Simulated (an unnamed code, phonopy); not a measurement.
```json
{"subject": "How KBr (Fm-3m) expands on warming", "lattice_ang": [[0.0, 3.3045, 3.3045], [3.3045, 0.0, 3.3045], [3.3045, 3.3045, 0.0]], "atoms": [["K", 0.0, 0.0, 0.0], ["Br", 0.5, 0.5, 0.5]], "method": "DFT r2SCAN, scalar-relativistic, plane waves, PAW", "program": "unnamed code and phonopy 4.10.0", "settings_of_one_run": "cutoff 580 eV, 8×8×8 k-mesh, fixed occupations, search for lower states off, highest temperature 500 K, menu sort level, 4×4×4 q-mesh, PAW set soft 2", "cost": "4 runs, 2.1 h in all on 4 threads of Arm Neoverse V1, shared host (the runs of this entry)", "notes": "The program’s warnings: thermal expansion settings.", "results": {"settings_of_these_figures": "r2SCAN, 580 eV, k 8×8×8, q 4×4×4", "volume_expansion_coefficient_at_298_k": "138.6 1e-6/K", "c_p_at_298_k": "26.20 J/mol-atom/K", "entropy_at_298_k": "49.04 J/mol-atom/K", "isothermal_bulk_modulus_at_298_k": "12.78 GPa", "grueneisen_parameter_at_298_k": "1.629", "volume_at_298_k": "37.47 Å³/atom", "principal_linear_expansion_coefficients_at_298_k": "46.21, 46.21, 46.21 1e-6/K"}}
```

[Logs are printed without paths, hosts, clocks, repeated set-up lines and the standing remarks that a program may print on its own settings, such as how far it seeks lower states.]

[Hosts, paths, dates, database ids (printed as entryN), source tags and the programs' standing remarks are cut or masked in the printed files.]

[A step with changed settings may run another functional than the one named; its input shows which.]
